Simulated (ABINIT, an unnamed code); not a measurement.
# BeS (F-43m): G0W0 with ABINIT, start to end, part 2 of 3

Aim: the G0W0 gap of BeS (F-43m) on PBE, step by step.

ABINIT 10.8.3.22 (patched build); PBE and many-body steps on it, plane waves. Known limits of the many-body steps: not at the basis limit; coarse k mesh.

So far. Step 2 (Ground state): The gap is indirect, with the least direct gap 2.55 eV higher.

The database entry behind the starting cell differs from later determinations by our own check (0.1 to 0.3 % short, probably kX units), so it need not match the best structure at ambient conditions.

**3. Bands along the symmetry lines**

Level of this step: DFT, PBE, plane waves, norm-conserving pseudopotentials (ABINIT).

The cheap functional maps the bands first; the places of the edges decide which points the dearer methods must see.

File run.abi:

```
acell 3*1.0 Angstrom
rprim 
  0.000000000000 2.425000000000 2.425000000000
  2.425000000000 -0.000000000000 2.425000000000
  2.425000000000 2.425000000000 -0.000000000000
ntypat 2
znucl 4 16
natom 2
typat 1 2
xred 
  0.000000000000 0.000000000000 0.000000000000
  0.250000000000 0.250000000000 0.250000000000
pp_dirpath "pseudos"
pseudos "Be.upf, S.upf"
ecut 38
iscf -2
irdden 1
kptopt 0
nkpt 50
kpt 
  0.00000000 0.00000000 0.00000000
  -0.06250000 -0.06250000 0.00000000
  -0.12500000 -0.12500000 0.00000000
  -0.18750000 -0.18750000 0.00000000
  -0.25000000 -0.25000000 0.00000000
  -0.31250000 -0.31250000 0.00000000
  -0.37500000 -0.37500000 0.00000000
  -0.43750000 -0.43750000 0.00000000
  -0.50000000 -0.50000000 0.00000000
  -0.48437500 -0.48437500 0.03125000
  -0.46875000 -0.46875000 0.06250000
  -0.45312500 -0.45312500 0.09375000
  -0.43750000 -0.43750000 0.12500000
  -0.42187500 -0.42187500 0.15625000
  -0.40625000 -0.40625000 0.18750000
  -0.39062500 -0.39062500 0.21875000
  -0.37500000 -0.37500000 0.25000000
  -0.37500000 0.00000000 0.37500000
  -0.32812500 0.00000000 0.32812500
  -0.28125000 0.00000000 0.28125000
  -0.23437500 0.00000000 0.23437500
  -0.18750000 0.00000000 0.18750000
  -0.14062500 0.00000000 0.14062500
  -0.09375000 0.00000000 0.09375000
  -0.04687500 0.00000000 0.04687500
  0.00000000 0.00000000 0.00000000
  0.00000000 0.00000000 0.06250000
  0.00000000 0.00000000 0.12500000
  0.00000000 0.00000000 0.18750000
  0.00000000 0.00000000 0.25000000
  0.00000000 0.00000000 0.31250000
  0.00000000 0.00000000 0.37500000
  0.00000000 0.00000000 0.43750000
  -0.00000000 -0.00000000 0.50000000
  -0.06250000 -0.03125000 0.46875000
  -0.12500000 -0.06250000 0.43750000
  -0.18750000 -0.09375000 0.40625000
  -0.25000000 -0.12500000 0.37500000
  -0.31250000 -0.15625000 0.34375000
  -0.37500000 -0.18750000 0.31250000
  -0.43750000 -0.21875000 0.28125000
  -0.50000000 -0.25000000 0.25000000
  -0.50000000 -0.28125000 0.21875000
  -0.50000000 -0.31250000 0.18750000
  -0.50000000 -0.34375000 0.15625000
  -0.50000000 -0.37500000 0.12500000
  -0.50000000 -0.40625000 0.09375000
  -0.50000000 -0.43750000 0.06250000
  -0.50000000 -0.46875000 0.03125000
  -0.50000000 -0.50000000 0.00000000
istwfk *1
nband 12
nbdbuf 2
tolwfr 1e-08
nstep 40
prtwf 0
prtvol 0
indata_prefix "in"
outdata_prefix "out"
tmpdata_prefix "tmp"
```

Command:

```sh
$ abinit run.abi > log
```

Numbers of over 12 decimals in the logs are rounded to 6 here.

What it wrote:

```text
.Version 10.8.3.22 of ABINIT. v10.8.2 released Aug 2026.

 Symmetries : space group F-4 3 m (#216); Bravais cF (face-center cubic)
[... echo of the input left out ...]
== DATASET  1 ==================================================================
-   mpi_nproc: 1, omp_nthreads: -1 (-1 if OMP is not activated)

--- !DatasetInfo
iteration_state: {dtset: 1, }
dimensions: {natom: 2, nkpt: 50, mband: 12, nsppol: 1, nspinor: 1, nspden: 1, mpw: 2180, }
cutoff_energies: {ecut:  38.0, pawecutdg:  -1.0, }
electrons: {nelect:   1.00000000E+01, charge:   0.00000000E+00, occopt:   1.00000000E+00, tsmear:   1.00000000E-02, }

 Real(R)+Recip(G) space primitive vectors, cartesian coordinates (Bohr,Bohr^-1):
 R(1)=  0.0000000  4.5825859  4.5825859  G(1)= -0.1091087  0.1091087  0.1091087
 R(2)=  4.5825859  0.0000000  4.5825859  G(2)=  0.1091087 -0.1091087  0.1091087
 R(3)=  4.5825859  4.5825859  0.0000000  G(3)=  0.1091087  0.1091087 -0.1091087
 Unit cell volume ucvol=  1.9246946E+02 bohr^3
 Angles (23,13,12)=  6.00000000E+01  6.00000000E+01  6.00000000E+01 degrees

 getcut: wavevector=  0.0000  0.0000  0.0000  ngfft=  36  36  36
         ecut(hartree)=     38.000   => boxcut(ratio)=   2.00180

--- Pseudopotential description ------------------------------------------------
- Be Generated using ONCVPSP code by D. R. Hamann
-  4.00000   4.00000  171031                  znucl, zion, pspdat
12 -101130 1 -1 1358                          pspcod,pspxc,lmax,lloc,mmax
     nproj     2     2     0
  pspatm : epsatm=    3.09777737
         --- l  ekb(1:nproj) -->
             0   -6.963791   -2.566656
             1   -2.597416   -0.573818
 pspatm: atomic psp has been read  and splines computed

- S Generated using ONCVPSP code by D. R. Hamann
- 16.00000   6.00000  171031                  znucl, zion, pspdat
12 -101130 2 -1 1146                          pspcod,pspxc,lmax,lloc,mmax
     nproj     2     2     2
  pspatm : epsatm=    9.01821529
         --- l  ekb(1:nproj) -->
             0    6.763951    0.574108
[...]
pspatm: atomic psp has been read  and splines computed

--------------------------------------------------------------------------------

================================================================================
 prteigrs : about to open file out_EIG
 Non-SCF case, kpt    1 (  0.00000  0.00000  0.00000), residuals and eigenvalues=
  5.03E-09  3.05E-09  1.37E-09  4.81E-09  6.29E-09  1.76E-09  2.63E-09  4.09E-09
  2.33E-09  4.48E-09  5.33E-09  1.71E-06
 -3.4963E+00 -3.6259E-01  1.4045E-01  1.4045E-01  1.4045E-01  3.4860E-01
  3.4860E-01  3.4860E-01  3.5691E-01  6.0540E-01  6.0540E-01  6.8921E-01
 Non-SCF case, kpt    2 ( -0.06250 -0.06250  0.00000), residuals and eigenvalues=
  2.80E-09  7.91E-09  3.81E-09  9.03E-09  9.62E-09  9.61E-09  3.35E-09  6.05E-09
  1.96E-09  4.30E-09  9.13E-09  4.83E-07
 -3.4963E+00 -3.6040E-01  1.3025E-01  1.3428E-01  1.3428E-01  3.4211E-01
[...]
Non-SCF case, kpt    3 ( -0.12500 -0.12500  0.00000), residuals and eigenvalues=
  7.04E-09  1.85E-09  4.99E-09  3.28E-09  4.45E-09  2.59E-09  2.36E-09  3.84E-09
  2.06E-09  4.54E-09  9.82E-09  1.06E-06
[...]
Non-SCF case, kpt   49 ( -0.50000 -0.46875  0.03125), residuals and eigenvalues=
[...]
Non-SCF case, kpt   50 ( -0.50000 -0.50000  0.00000), residuals and eigenvalues=
[...]
-3.4963E+00 -2.8364E-01 -4.3696E-02  4.3492E-02  4.3492E-02  2.5487E-01
  3.2119E-01  6.0865E-01  6.0865E-01  7.1239E-01  7.2915E-01  7.5343E-01

--- !ResultsGS
iteration_state: {dtset: 1, }
comment   : Summary of ground state results
lattice_vectors:
- [  0.0000000,   4.5825859,   4.5825859, ]
- [  4.5825859,  -0.0000000,   4.5825859, ]
- [  4.5825859,   4.5825859,  -0.0000000, ]
lattice_lengths: [   6.48076,    6.48076,    6.48076, ]
lattice_angles: [ 60.000,  60.000,  60.000, ] # degrees, (23, 13, 12)
lattice_volume:   1.9246946E+02
convergence: {deltae:  0.000E+00, res2:  0.000E+00, residm:  9.989E-09, diffor:  0.000E+00, }
etotal    :  -2.50699179E+01
entropy   :   0.00000000E+00
fermie    :   1.40452550E-01
cartesian_stress_tensor: null
pressure_GPa: null
xred      :
- [  0.0000E+00,   0.0000E+00,   0.0000E+00, Be]
- [  2.5000E-01,   2.5000E-01,   2.5000E-01,  S]
cartesian_forces: null
force_length_stats: {min: null, max: null, mean: null, }

 Integrated electronic density in atomic spheres:
 ------------------------------------------------
 Atom  Sphere_radius  Integrated_density
[...]
================================================================================

 ----iterations are completed or convergence reached----

 Mean square residual over all n,k,spin=   46.529E-10; max=  99.888E-10
 reduced coordinates (array xred) for    2 atoms
       0.000000000000      0.000000000000      0.000000000000
       0.250000000000      0.250000000000      0.250000000000

 cartesian coordinates (angstrom) at end:
[...]
length scales=  1.889726125908  1.889726125908  1.889726125908 bohr
              =  1.000000000000  1.000000000000  1.000000000000 angstroms
 prteigrs : about to open file out_EIG
 Eigenvalues (hartree) for nkpt=  50  k points:
 kpt#   1, nband= 12, wtk=  1.00000, kpt=  0.0000  0.0000  0.0000 (reduced coord)
[...]
kpt#   2, nband= 12, wtk=  1.00000, kpt= -0.0625 -0.0625  0.0000 (reduced coord)
[...]
kpt#   3, nband= 12, wtk=  1.00000, kpt= -0.1250 -0.1250  0.0000 (reduced coord)
[...]
kpt#  49, nband= 12, wtk=  1.00000, kpt= -0.5000 -0.4687  0.0313 (reduced coord)
  -3.49633   -0.28357   -0.04313    0.04219    0.04231    0.25804    0.32376    0.60522
   0.60548    0.70512    0.71640    0.75108
 kpt#  50, nband= 12, wtk=  1.00000, kpt= -0.5000 -0.5000  0.0000 (reduced coord)
  -3.49633   -0.28364   -0.04370    0.04349    0.04349    0.25487    0.32119    0.60865
   0.60865    0.71239    0.72915    0.75343

== END DATASET(S) ==============================================================
================================================================================

 -outvars: echo values of variables after computation  --------
            nband          12
             nkpt          50
          spgroup         216
 [... the other variables as echoed above ...]

 Calculation completed.
```

Numbers from this step:

- gap: 3.114 eV
- k of the valence top: 0, 0, 0
- k of the conduction bottom: -0.5, -0.5, 0
- least direct gap: 5.655 eV

The gap is 3.114 eV, as in the run before at this level.

Electronic bands along the path, in eV, zero at the top of the highest filled band; v1 is the highest filled band, c1 the lowest empty one:

```tsv
point	v4	v3	v2	v1	c1	c2	c3	c4
Γ	-13.69	0.00	0.00	0.00	5.66	5.66	5.66	5.89
halfway	-12.80	-2.73	-1.61	-1.61	4.45	6.60	8.69	8.69
X	-11.54	-5.01	-2.64	-2.64	3.11	4.92	12.74	12.74
halfway	-11.53	-4.89	-3.19	-2.52	3.64	5.54	11.99	12.28
U	-11.55	-4.55	-4.09	-2.19	4.36	7.50	10.53	11.34
jump to K	-11.55	-4.55	-4.09	-2.19	4.36	7.50	10.53	11.34
halfway	-12.73	-3.52	-2.14	-0.59	6.32	6.89	7.23	8.66
Γ	-13.69	0.00	0.00	0.00	5.66	5.66	5.66	5.89
halfway	-13.02	-3.30	-0.60	-0.60	5.56	6.56	6.56	9.27
L	-12.08	-5.78	-1.03	-1.03	5.48	6.55	6.55	11.22
halfway	-11.81	-5.25	-2.77	-1.84	6.09	6.58	9.11	10.48
W	-11.49	-4.24	-3.86	-3.34	6.46	8.08	8.44	8.84
halfway	-11.51	-4.77	-3.12	-3.02	4.35	5.95	11.09	11.35
X	-11.54	-5.01	-2.64	-2.64	3.11	4.92	12.74	12.74
```

The electronic bands as a text plot (rows in eV, shown from -8.0 to 9.1 only):

```
    8.8 |     ++            +++++                     +  +++
    8.0 |                     ++ ++        +         +   ++
    7.3 |  +++            +   +++  ++    ++         +   +  ++
    6.6 | +++ ++         +      ++++++  +  +++++++++++++ ++
    5.9 |++     ++      +     ++ ++++++++++++     +++++++  +++
    5.2 | ++++    ++++++   +++               +++++            +++
    4.5 |     ++         ++                                  +
    3.8 |       +++    ++                                     ++
    3.1 |          ++++                                         +
    2.3 |
    1.6 |
    0.9 |
    0.2 |*                         ******
   -0.5 | ***                   ******  *******
   -1.2 |  ***              **** ****    **    *******
   -1.9 |    *****       ***    *          *        ****
   -2.7 |     **  *******     ** **                   * *     ***
   -3.4 |       **     **   **  *           *          *******
   -4.1 |         *      ***  **             **          ***
   -4.8 |          ***********                 *       **   *****
   -5.5 |                                       *******
   -6.2 |
   -6.9 |
   -7.6 |
         Γ           X  U|K            Γ         L        W     X
```

**4. Empty states on the mesh, 4×4×4 mesh, 98 bands**

The sums over transitions need many empty states on a uniform mesh; this step solves for them.

File run.abi:

```
acell 3*1.0 Angstrom
rprim 
  0.000000000000 2.425000000000 2.425000000000
  2.425000000000 -0.000000000000 2.425000000000
  2.425000000000 2.425000000000 -0.000000000000
ntypat 2
znucl 4 16
natom 2
typat 1 2
xred 
  0.000000000000 0.000000000000 0.000000000000
  0.250000000000 0.250000000000 0.250000000000
pp_dirpath "pseudos"
pseudos "Be.upf, S.upf"
ecut 38
ngkpt 4 4 4
nshiftk 1
shiftk 0 0 0
kptopt 1
chksymbreak 0
iscf -2
irdden 1
istwfk *1
nband 98
nbdbuf 8
tolwfr 1e-09
nstep 60
prtvol 0
indata_prefix "in"
outdata_prefix "out"
tmpdata_prefix "tmp"
```

Command:

```sh
$ abinit run.abi > log
```

What it wrote:

```text
.Version 10.8.3.22 of ABINIT. v10.8.2 released Aug 2026.

 Symmetries : space group F-4 3 m (#216); Bravais cF (face-center cubic)
[... echo of the input left out ...]
== DATASET  1 ==================================================================
-   mpi_nproc: 1, omp_nthreads: -1 (-1 if OMP is not activated)

--- !DatasetInfo
iteration_state: {dtset: 1, }
dimensions: {natom: 2, nkpt: 8, mband: 98, nsppol: 1, nspinor: 1, nspden: 1, mpw: 2180, }
cutoff_energies: {ecut:  38.0, pawecutdg:  -1.0, }
electrons: {nelect:   1.00000000E+01, charge:   0.00000000E+00, occopt:   1.00000000E+00, tsmear:   1.00000000E-02, }

 Real(R)+Recip(G) space primitive vectors, cartesian coordinates (Bohr,Bohr^-1):
 R(1)=  0.0000000  4.5825859  4.5825859  G(1)= -0.1091087  0.1091087  0.1091087
 R(2)=  4.5825859  0.0000000  4.5825859  G(2)=  0.1091087 -0.1091087  0.1091087
 R(3)=  4.5825859  4.5825859  0.0000000  G(3)=  0.1091087  0.1091087 -0.1091087
 Unit cell volume ucvol=  1.9246946E+02 bohr^3
 Angles (23,13,12)=  6.00000000E+01  6.00000000E+01  6.00000000E+01 degrees

 getcut: wavevector=  0.0000  0.0000  0.0000  ngfft=  36  36  36
         ecut(hartree)=     38.000   => boxcut(ratio)=   2.00180

--- Pseudopotential description ------------------------------------------------
- Be Generated using ONCVPSP code by D. R. Hamann
-  4.00000   4.00000  171031                  znucl, zion, pspdat
12 -101130 1 -1 1358                          pspcod,pspxc,lmax,lloc,mmax
     nproj     2     2     0
  pspatm : epsatm=    3.09777737
         --- l  ekb(1:nproj) -->
             0   -6.963791   -2.566656
             1   -2.597416   -0.573818
 pspatm: atomic psp has been read  and splines computed

- S Generated using ONCVPSP code by D. R. Hamann
- 16.00000   6.00000  171031                  znucl, zion, pspdat
12 -101130 2 -1 1146                          pspcod,pspxc,lmax,lloc,mmax
     nproj     2     2     2
  pspatm : epsatm=    9.01821529
         --- l  ekb(1:nproj) -->
             0    6.763951    0.574108
[...]
pspatm: atomic psp has been read  and splines computed

--------------------------------------------------------------------------------

================================================================================
 prteigrs : about to open file out_EIG
 Non-SCF case, kpt    1 (  0.00000  0.00000  0.00000), residuals and eigenvalues=
  6.97E-10  6.30E-10  7.68E-11  1.13E-10  5.09E-10  8.36E-11  7.33E-11  9.39E-10
  4.34E-11  4.37E-11  6.57E-11  9.24E-11  4.47E-11  1.23E-10  4.51E-10  3.96E-11
  4.88E-11  6.08E-11  1.50E-10  5.67E-11  1.45E-10  9.51E-10  6.23E-11  9.93E-10
[...]
7.34E-04  3.22E-04
 -3.4963E+00 -3.6259E-01  1.4045E-01  1.4045E-01  1.4045E-01  3.4860E-01
  3.4860E-01  3.4860E-01  3.5691E-01  6.0540E-01  6.0540E-01  6.8921E-01
  7.4886E-01  7.4886E-01  7.4886E-01  9.3957E-01  1.1893E+00  1.1893E+00
[...]
4.2027E+00  4.2102E+00  4.2102E+00  4.2102E+00  4.2609E+00  4.2609E+00
  4.2717E+00  4.3383E+00  4.3383E+00  4.3383E+00  4.4293E+00  4.4294E+00
  4.4306E+00  4.4556E+00
 prteigrs : prtvol=0 or 1, do not print more k-points.

--- !ResultsGS
iteration_state: {dtset: 1, }
comment   : Summary of ground state results
lattice_vectors:
- [  0.0000000,   4.5825859,   4.5825859, ]
- [  4.5825859,  -0.0000000,   4.5825859, ]
- [  4.5825859,   4.5825859,  -0.0000000, ]
lattice_lengths: [   6.48076,    6.48076,    6.48076, ]
lattice_angles: [ 60.000,  60.000,  60.000, ] # degrees, (23, 13, 12)
lattice_volume:   1.9246946E+02
convergence: {deltae:  0.000E+00, res2:  0.000E+00, residm:  9.988E-10, diffor:  0.000E+00, }
etotal    :  -2.50699179E+01
entropy   :   0.00000000E+00
fermie    :   1.40452550E-01
cartesian_stress_tensor: null
pressure_GPa: null
xred      :
- [  0.0000E+00,   0.0000E+00,   0.0000E+00, Be]
- [  2.5000E-01,   2.5000E-01,   2.5000E-01,  S]
cartesian_forces: null
force_length_stats: {min: null, max: null, mean: null, }

 Integrated electronic density in atomic spheres:
 ------------------------------------------------
 Atom  Sphere_radius  Integrated_density
[...]
================================================================================

 ----iterations are completed or convergence reached----

 Mean square residual over all n,k,spin=   30.689E-11; max=  99.878E-11
 reduced coordinates (array xred) for    2 atoms
       0.000000000000      0.000000000000      0.000000000000
       0.250000000000      0.250000000000      0.250000000000

 cartesian coordinates (angstrom) at end:
    1      0.000000     0.000000     0.000000
    2      1.212500     1.212500     1.212500
 length scales=  1.889726125908  1.889726125908  1.889726125908 bohr
              =  1.000000000000  1.000000000000  1.000000000000 angstroms
 prteigrs : about to open file out_EIG
 Eigenvalues (hartree) for nkpt=   8  k points:
 kpt#   1, nband= 98, wtk=  0.01563, kpt=  0.0000  0.0000  0.0000 (reduced coord)
[...]
4.15247    4.15247    4.15247    4.20273    4.20273    4.21018    4.21018    4.21018
   4.26094    4.26094    4.27173    4.33825    4.33825    4.33825    4.42928    4.42944
   4.43058    4.45557
 prteigrs : prtvol=0 or 1, do not print more k-points.

== END DATASET(S) ==============================================================
================================================================================

 -outvars: echo values of variables after computation  --------
            nband          98
             nkpt           8
          spgroup         216
 [... the other variables as echoed above ...]

 Calculation completed.
```

This step gave:

```
gap                                                           : 3.114 eV
k of the valence top                                          : 0, 0, 0
k of the conduction bottom                                    : 0.5, 0.5, 0
least direct gap                                              : 5.664 eV
k points computed                                             : 8
lowest point of the top converged band, above the valence top : 105.8294 eV
```

On this mesh the gap is 3.114 eV.

**5. Screening, 4×4×4 mesh, 90 bands, screening to 217.7 eV**

The RPA dielectric matrix is built and inverted for each q.

This step: RPA screening on PBE, plane waves, norm-conserving pseudopotentials.

Edit run.abi of step 4 so:

```diff
@@ -20,10 +20,11 @@
 chksymbreak 0
-iscf -2
-irdden 1
 istwfk *1
-nband 98
-nbdbuf 8
-tolwfr 1e-09
-nstep 60
-prtvol 0
+occopt 1
+irdwfk 1
+optdriver 3
+nband 90
+ecuteps 8
+inclvkb 2
+awtr 1
+symchi 1
 indata_prefix "in"
```

Command:

```sh
$ abinit run.abi > log
```

What it wrote:

```text
.Version 10.8.3.22 of ABINIT. v10.8.2 released Aug 2026.

 Symmetries : space group F-4 3 m (#216); Bravais cF (face-center cubic)
[... echo of the input left out ...]
== DATASET  1 ==================================================================
-   mpi_nproc: 1, omp_nthreads: -1 (-1 if OMP is not activated)

--- !DatasetInfo
iteration_state: {dtset: 1, }
dimensions: {natom: 2, nkpt: 8, mband: 90, nsppol: 1, nspinor: 1, nspden: 1, mpw: 2180, }
cutoff_energies: {ecut:  38.0, pawecutdg:  -1.0, }
electrons: {nelect:   1.00000000E+01, charge:   0.00000000E+00, occopt:   1.00000000E+00, tsmear:   1.00000000E-02, }

 SCREENING: Calculation of the susceptibility and dielectric matrices

 Based on a program developped by R.W. Godby, V. Olevano, G. Onida, and L. Reining.
 Incorporated in ABINIT by V. Olevano, G.-M. Rignanese, and M. Torrent.
.Using double precision arithmetic ; gwpc =  8

[... cell and pseudopotentials left out ...]
--------------------------------------------------------------------------------

 ==== K-mesh for the wavefunctions ====
 Number of points in the irreducible wedge :     8
[... list of points left out ...]
 Together with 24 symmetry operations and time-reversal symmetry
 yields    64 points in the full Brillouin Zone.

 ==== Q-mesh for the screening function ====
 Number of points in the irreducible wedge :     8
[... list of points left out ...]
 Together with 24 symmetry operations and time-reversal symmetry
 yields    64 points in the full Brillouin Zone.

 setmesh: FFT mesh size selected  =    25x   25x   25
          total number of points  =        15625

 vcoul_init : cutoff-mode = AUXILIARY_FUNCTION
 q-points for optical limit:   1
     1)      0.000010    0.000020    0.000030

- screening: taking advantage of time-reversal symmetry
- Maximum band index for partially occupied states nbvw = 5
- Remaining bands to be divided among processors   nbcw = 85
- Number of bands treated by each node ~85

 Number of electrons calculated from density =   10.0000; Expected =   10.0000
 average of density, n =  0.051956
 r_s =    1.6625
 omega_plasma =   21.9874 [eV]

 calculating chi0 at frequencies [eV] :
  1    0.000000E+00    0.000000E+00
  2    0.000000E+00    2.198744E+01

--------------------------------------------------------------------------------
  q-point number  1        q = ( 0.000000, 0.000000, 0.000000) [r.l.u.]
--------------------------------------------------------------------------------
[... chi0 elements left out ...]
 For q-point:  0.000010 0.000020 0.000030
  dielectric constant =   5.7385
  dielectric constant without local fields =   6.6371

  Average fulfillment of the sum rule on Im[epsilon] for q-point    1 :     82.04  [%]
[... wings left out ...]
  q-point number  2        q = ( 0.250000, 0.000000, 0.000000) [r.l.u.]
--------------------------------------------------------------------------------
[... chi0 elements left out ...]
  Average fulfillment of the sum rule on Im[epsilon] for q-point    2 :     87.61  [%]

 [... 6 further q-points ...]
```

Numbers from this step:

```yaml
eps_infinity_with_local_fields_on_this_mesh_along_the_program_s_q_direction: 5.739
the_same_without_local_fields: 6.637
plasma_frequency: 21.99 eV
plane_waves_in_the_screening_matrix: 181
```

Local fields lower ε∞ by 14 %. On a Γ-centred mesh this coarse the value itself is usually too large, while a short band sum pulls it down.

(Part 2 of 3 ends here.)

[Paths, hosts, dates, memory and timing lines, banners, echoed tables and standing remarks are left out of the program output.]

[Logs are printed without paths, hosts, clocks, repeated set-up lines and the standing remarks that a program may print on its own settings, such as how far it seeks lower states.]

[Runs of the session that timed out or met a known fault of the program may be left out.]

[Hosts, paths, dates, database ids (printed as entryN), source tags and the programs' standing remarks are cut or masked in the printed files.]

[G0W0 gaps are taken among the corrected bands and points alone; a level outside them can change the order at an edge.]

[Where the unnamed code stands beside ABINIT at settings called matched, ABINIT's density can come from a denser mesh and the files from another edition; pairs whose starting gaps differed by over 0.03 eV were left out, so agreement reads better than it is.]
